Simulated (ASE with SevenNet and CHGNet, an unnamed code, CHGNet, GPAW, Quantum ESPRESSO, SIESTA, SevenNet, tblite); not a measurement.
**Machine-learned potentials runs on void in P4S5 (90 atoms)**

Aim: run void in P4S5 (90 atoms) in machine-learned potentials and see how near its forces come to a plane-wave reference.

Method: the method is named at each step, in ASE with SevenNet and CHGNet.

### 1. Set-up

The cell holds 90 atoms: 40 P and 50 S. Cell: a = 19.167 Å, b = 10.966 Å, c = 13.226 Å, α = 90.0°, β = 115.6°, γ = 90.0°. It derives from P4S5 (P2_1/m (measured, COD)), repeated 3×1×2. P2_1/m (COD entry) P4S5 (cell 6.389, 10.97, 6.613, 90, 115.7, 90), 3 x 1 x 2 conventional cells, the 8 P, 10 S nearest the centre removed; not relaxed, displaced by a Gaussian of 0.02 Å. Then every atom was moved at random, 0.02 Å r.m.s. a Cartesian component. Nearest the centre at fractional (0.533, 0.525, 0.521): P50 at 4.50 Å, P51 at 4.58 Å, S53 at 4.81 Å, S43 at 4.87 Å, S54 at 4.93 Å, S10 at 4.98 Å, P81 at 5.01 Å, S57 at 5.08 Å.

The yardstick, on the same geometry:

| Property | Result |
| --- | --- |
| method | Kohn-Sham DFT, PBE, SSSP efficiency 1.3.0 pseudopotentials, plane waves (Quantum ESPRESSO 7.5); sssp-pbe-1.3.0-efficiency, cutoffs 45/360 Ry, Γ point |
| r.m.s. force component | 0.614 eV/Å |
| longest force | 2.958 eV/Å |
| pressure | 1.13 GPa |
| time | 11 min on 4 MPI ranks of Intel Xeon 6975P-C (Granite Rapids), shared host |
| CPU time | 45 min |

### 2. SevenNet l3i5 potential

Method: machine-learned interatomic potential SevenNet l3i5, trained on PBE(+U) plane-wave data.

Contents of run.py:

```python
import numpy as np
from ase.io import read
import mlip  # loads the published weights by name

atoms = read("structure.xyz")
atoms.calc = mlip.calc("7net-l3i5")
energy = atoms.get_potential_energy()
forces = atoms.get_forces()
print(f"energy {energy:.6f} eV")
print("forces (eV/A)")
for i, (a, f) in enumerate(zip(atoms, forces)):
    print(f"{i:4d} {a.symbol:2s} {f[0]:10.5f} {f[1]:10.5f} {f[2]:10.5f}")
stress = -atoms.get_stress(voigt=False) * 160.21766
print("stress (GPa, compression positive)")
for row in stress:
    print(" ".join(f"{x:10.4f}" for x in row))
```

Contents of structure.xyz:

```xyz
90
Lattice="19.16700 0.00000 0.00000 0.00000 10.96600 0.00000 -5.72517 0.00000 11.92265" Properties=species:S:1:pos:R:3 pbc="T T T"
P 0.24854 1.61134 5.09729
P 3.31928 7.11233 0.83435
P 3.25048 9.38426 0.86308
P 0.24017 3.89260 5.12710
P 3.30686 2.71979 4.63898
P 0.10214 8.26277 1.35596
P 0.86187 2.72549 2.01147
P 2.66467 8.20882 3.96702
S -0.05529 1.16591 3.09440
S 3.59022 6.63147 2.92928
S 3.58926 9.86874 2.88099
S 0.01689 4.30021 3.04707
S 2.26202 1.15439 5.44937
S 1.29412 6.62281 0.49741
S 1.23612 9.79472 0.48609
S 2.29891 4.31479 5.45318
S 2.86129 2.77758 2.56766
S 0.55818 8.17000 3.40189
P -2.64914 1.61650 11.09379
P 0.43510 7.08524 6.79436
P 0.41512 9.33415 6.82119
P -2.64402 3.85828 11.11584
P 0.41209 2.69303 10.51447
P -2.69596 8.22395 7.28319
P -1.99790 2.79754 7.99807
P -0.17077 8.24972 9.90415
S -2.94824 1.16218 9.05990
S 0.71340 6.59386 8.81048
S 0.68105 9.80733 8.84911
S -2.89732 4.34506 9.07361
S -0.56517 1.15187 11.43597
S -1.65481 6.63268 6.43859
S -1.61054 9.80821 6.45576
S -0.59737 4.31797 11.45993
S 0.09263 2.74435 8.49703
S -2.22069 8.21156 9.47708
P 9.73737 7.10915 0.80597
P 9.68779 9.34610 0.90922
P 6.53952 8.21671 1.37683
P 7.23537 2.78175 2.04283
S 6.36441 1.14682 3.02835
S 9.98706 9.72333 2.89565
S 8.65659 1.15593 5.48275
S 7.70710 6.63191 0.46331
S 7.63353 9.80064 0.47881
S 9.28732 2.76815 2.52236
P 3.79780 1.58261 11.09951
P 3.75331 3.92221 11.13468
P 6.86601 2.74413 10.56514
P 4.38400 2.75916 7.98996
P 6.20876 8.19698 9.94969
S 3.49301 1.15198 8.99206
S 7.10183 9.78090 8.83588
S 3.46476 4.36326 9.08124
S 5.77490 1.15582 11.41200
S 5.81679 4.37072 11.43215
[... 30 atom lines left out ...]
S 11.15329 9.81128 6.42035
S 12.20414 4.30185 11.48974
S 12.83405 2.75433 8.42288
S 10.54139 8.27571 9.43451
```

Launch:

```sh
OMP_NUM_THREADS=1 python run.py > output.txt
```

The log of the run:

```text
energy -421.619537 eV
forces (eV/A)
   0 P    -0.47731    0.00331    0.49325
   1 P    -0.23572   -0.13192    0.20469
   2 P     0.41968    0.04201   -0.01947
   3 P    -0.03629    0.09603   -0.09382
   4 P     1.26758    0.03560   -0.16794
   5 P     0.31952   -0.55274   -0.18393
   6 P    -0.04151   -0.11663   -0.54220
   7 P     0.01281    0.27111   -0.28406
   8 S    -0.33503   -0.52197   -0.28064
   9 S     0.01960    0.11146   -0.13082
  10 S    -0.22982   -0.39618    0.25478
  11 S    -0.54297    0.67424    0.31330
  12 S     0.04782   -0.85721    0.48023
  13 S    -0.05957    0.18570   -0.04789
  14 S    -0.23206    0.34759   -0.19967
  15 S    -0.29825    0.77131    0.53457
  16 S     0.75918   -0.12001   -0.56038
  17 S     0.15046    0.07862    0.40622
  18 P     0.00362   -0.36616    0.08115
  19 P    -0.19227   -0.25614   -0.01605
  20 P     0.12125    0.18064   -0.24550
  21 P     0.10484    0.27359    0.24915
  22 P     1.25364    0.53014    0.87360
  23 P    -0.40218   -0.08528    0.48857
[...]
82 S     0.16377    0.25109   -0.49359
  83 S     0.11629   -0.12826   -0.93135
  84 S     0.45272    0.40413    0.30922
  85 S    -0.49274   -0.76520    0.22186
  86 S     0.84244   -0.22389    0.09958
  87 S    -0.44096    0.12716   -0.15998
  88 S    -0.12281   -0.02991    0.19266
  89 S     1.39492   -0.02416    0.50346
stress (GPa, compression positive)
    0.5266    -0.1275    -0.0651
   -0.1275     0.9223     0.2109
   -0.0651     0.2109     0.4998
```

Banners, paths, timers and routine set-up lines are dropped from the logs unmarked, and long logs keep their key lines alone; longer cuts are marked.

Against the reference:

```yaml
r_m_s_force_component: 0.5416 eV/Å
r_m_s_difference_of_force_components: 220.6 meV/Å
longest_difference_of_force_vectors: 972.3 meV/Å
force_difference_over_r_m_s_force: 35.93 %
slope_of_forces_against_the_reference_s: 0.8245
correlation_of_force_components: 0.9347
pressure: 0.6496 GPa
pressure_difference: -0.4801 GPa
```

Length of the force difference by element (eV/Å):

| element | atoms | mean | most |
| --- | --- | --- | --- |
| P | 40 | 0.39 | 0.97 |
| S | 50 | 0.28 | 0.81 |

A closer look about P81, which has 2 bonded neighbours where the commonest count for P is 3: 9 atoms, nearest first, numbered in the order of the input, with positions taken from that point.

| atom | x | y | z | distance (Å) | bonds | Fx | Fy | Fz (eV/Å) |
| --- | --- | --- | --- | --- | --- | --- | --- | --- |
| P81 | 0.00 | 0.00 | 0.00 | 0.00 | 2 | -0.63 | -0.05 | 0.23 |
| S89 | 2.02 | -0.02 | 0.38 | 2.06 | 2 | -0.12 | -0.03 | 0.19 |
| S83 | -0.99 | -1.61 | 0.98 | 2.13 | 2 | 0.16 | 0.25 | -0.49 |
| P79 | -0.61 | 1.09 | 3.02 | 3.27 | 2 | 0.04 | -0.49 | -0.53 |
| P76 | -0.68 | -1.17 | 3.00 | 3.29 | 3 | 0.24 | 0.53 | 0.47 |
| P80 | 2.45 | -0.06 | 2.53 | 3.52 | 3 | 0.79 | 0.31 | -0.27 |
| S43 | -2.15 | -1.62 | -2.56 | 3.71 | 0 | 0.15 | 0.18 | -0.46 |
| P61 | 2.22 | 1.14 | -2.94 | 3.85 | 3 | -0.40 | -0.44 | 0.57 |
| P58 | 2.20 | -1.23 | -2.93 | 3.87 | 3 | -0.65 | 0.44 | 0.41 |

Atoms are counted from 1 here, from 0 in the log.

Forces lie 36 % from the reference's.

### 3. SevenNet 0 potential

Method: machine-learned interatomic potential SevenNet 0, trained on PBE(+U) plane-wave data.

Changes to run.py since step 2:

```diff
@@ -5,3 +5,3 @@
 atoms = read("structure.xyz")
-atoms.calc = mlip.calc("7net-l3i5")
+atoms.calc = mlip.calc("7net-0")
 energy = atoms.get_potential_energy()
```

structure.xyz is that of step 2.

The log of the run:

```text
energy -424.811890 eV
forces (eV/A)
   0 P    -0.38873   -0.02796    0.32992
   1 P    -0.17089   -0.03023    0.15364
   2 P     0.29772   -0.04013    0.09809
   3 P    -0.16958    0.06640    0.02490
   4 P     0.87405    0.08749   -0.16694
   5 P     0.25868   -0.42098   -0.19881
   6 P     0.03735   -0.10638   -0.44398
   7 P     0.08913    0.17835   -0.22209
   8 S    -0.25904   -0.42710   -0.14721
   9 S    -0.02924    0.07007   -0.15863
  10 S    -0.18482   -0.30302    0.06214
  11 S    -0.36805    0.57072    0.16740
  12 S     0.03650   -0.74021    0.43921
  13 S     0.00722    0.20296    0.08282
  14 S    -0.11897    0.26341   -0.09340
  15 S    -0.14543    0.62002    0.42761
  16 S     0.52142   -0.04612   -0.36469
  17 S     0.17391    0.04182    0.20502
  18 P    -0.12583   -0.19245   -0.04509
  19 P    -0.02481   -0.18160    0.07724
  20 P     0.17658    0.09363   -0.15909
  21 P    -0.02091    0.13437    0.12302
  22 P     0.63821    0.41615    0.62726
  23 P    -0.21146   -0.05996    0.27781
[...]
82 S     0.33808    0.13226   -0.42830
  83 S    -0.01996   -0.12876   -0.95140
  84 S     0.32698    0.64258    0.36400
  85 S    -0.35376   -0.75154    0.17469
  86 S     1.22672   -0.10350    0.24422
  87 S    -0.36504    0.09081   -0.16981
  88 S    -0.25536   -0.23946    0.19775
  89 S     1.68295   -0.08759    0.64679
stress (GPa, compression positive)
   -0.1455    -0.2520    -0.2475
   -0.2520     0.8648     0.2016
   -0.2475     0.2016     0.3085
```

Against the reference:

```yaml
r_m_s_force_component: 0.5196 eV/Å
r_m_s_difference_of_force_components: 277.2 meV/Å
longest_difference_of_force_vectors: 1170 meV/Å
force_difference_over_r_m_s_force: 45.15 %
slope_of_forces_against_the_reference_s: 0.7562
correlation_of_force_components: 0.8935
pressure: 0.3426 GPa
pressure_difference: -0.7871 GPa
```

Against the first run (36 %), the force difference from the reference is 45 %.

### 4. CHGNet r2SCAN potential

Method: machine-learned interatomic potential CHGNet r2SCAN, trained on r2SCAN plane-wave data.

Changes to run.py since step 3:

```diff
@@ -5,3 +5,3 @@
 atoms = read("structure.xyz")
-atoms.calc = mlip.calc("7net-0")
+atoms.calc = mlip.calc("chgnet-r2scan")
 energy = atoms.get_potential_energy()
```

structure.xyz is that of step 3.

The log of the run:

```text
CHGNet vr2scan initialized with 412,525 parameters
CHGNet will run on cpu
energy -770.173889 eV
forces (eV/A)
   0 P    -0.02502   -0.01735    0.10701
   1 P     0.00496   -0.04337    0.14092
   2 P     0.08148   -0.02444    0.06751
   3 P     0.03349    0.07521   -0.05889
   4 P     0.28569    0.00540   -0.08100
   5 P     0.08411   -0.11502   -0.03880
   6 P    -0.00096   -0.08916   -0.14062
   7 P    -0.07159    0.07657   -0.15161
   8 S    -0.02788   -0.08625   -0.07973
   9 S    -0.06144    0.09623   -0.12083
  10 S    -0.10042   -0.14100    0.05003
  11 S    -0.07060    0.13614    0.16818
  12 S    -0.07337   -0.17665    0.09337
  13 S     0.01878    0.13112    0.09387
  14 S    -0.00888    0.00716    0.02994
  15 S    -0.14222    0.14931    0.08012
  16 S     0.15988   -0.01168   -0.00813
  17 S     0.20942    0.02677    0.01111
  18 P     0.10744   -0.09433   -0.00583
  19 P    -0.09660   -0.04392   -0.01305
  20 P     0.00077    0.02122    0.01413
  21 P     0.06888    0.07876   -0.02498
  22 P     0.11902    0.10459    0.08860
  23 P    -0.05239    0.00742    0.14809
[...]
82 S     0.14322    0.05930   -0.12718
  83 S    -0.13228    0.16711   -0.25919
  84 S    -0.07371   -0.04661    0.09492
  85 S    -0.20159   -0.06829   -0.03924
  86 S     0.93943   -0.11839    0.16438
  87 S    -0.13341   -0.05951   -0.07561
  88 S    -0.09630   -0.07003    0.11779
  89 S     1.14392   -0.06952    0.27377
stress (GPa, compression positive)
   -1.0098    -0.1513    -0.1540
   -0.1513    -0.3330     0.1609
   -0.1540     0.1609    -0.5740
```

Against the reference:

| Property | Result |
| --- | --- |
| r.m.s. force component | 0.3075 eV/Å |
| r.m.s. difference of force components | 426.7 meV/Å |
| longest difference of force vectors | 1665 meV/Å |
| force difference over r.m.s. force | 69.49 % |
| slope of forces against the reference's | 0.384 |
| correlation of force components | 0.7666 |
| pressure | -0.6389 GPa |
| pressure difference | -1.769 GPa |

Against the first run (36 %), the force difference from the reference is 69 %; this potential was trained at another functional than the reference's, which explains only part of so large a difference.

### 5. All runs compared

Differences are against the plane-wave reference, forces as r.m.s. over components; share is that over the reference's r.m.s. force, slope the least-squares factor from reference forces to these. Total energies of different programs have different zeros and aren't compared.

| run | Δ force, r.m.s. (meV/Å) | share (%) | slope | Δ pressure (GPa) | cores | CPU time | memory (GiB) |
| --- | --- | --- | --- | --- | --- | --- | --- |
| reference | - | - | - | - | 4 | 45 min | 6.8 |
| SevenNet l3i5 potential | 221 | 35.9 | 0.825 | -0.480 | 1 | - | - |
| SevenNet 0 potential | 277 | 45.1 | 0.756 | -0.787 | 1 | - | - |
| CHGNet r2SCAN potential | 427 | 69.5 | 0.384 | -1.77 | 1 | - | - |

CPU time is summed over cores on a shared host, where runs went side by side, so it is rough. Memory under MPI is the largest rank's times the ranks.

### 6. What came out

| Item | Value |
| --- | --- |
| nearest in forces | SevenNet l3i5 potential, 36 % |

In words: Machine-learned potentials differ by 36 % (SevenNet l3i5 potential) to 69 % (CHGNet r2SCAN potential); they were trained on other programs' data, some at another functional. Among those trained on PBE data the slope goes as low as 0.76, with a correlation of 0.89, so directions differ as well as sizes. The reference's pressure holds the uncorrected Pulay stress of its 45 Ry basis, so small pressure differences, and their order, may be the reference's own error. Machine-learned potentials mimic data converged in k, so the reference's own k-point error enters their differences. The runs have no spin polarisation, so any moments at edges, vacancies or dangling bonds can't form. The electronic-structure runs sample only Γ, in a cell whose shortest periodic width is 11 Å, which is coarse for a cell with partly filled levels.

[Also dropped from logs without a mark: logging warnings of Python, and SIESTA's first energy breakdown and zero terms.]

[Logs are printed without paths, hosts, clocks, repeated set-up lines and the standing remarks that a program may print on its own settings, such as how far it seeks lower states.]

[Hosts, paths, dates, database ids (printed as entryN), source tags and the programs' standing remarks are cut or masked in the printed files.]
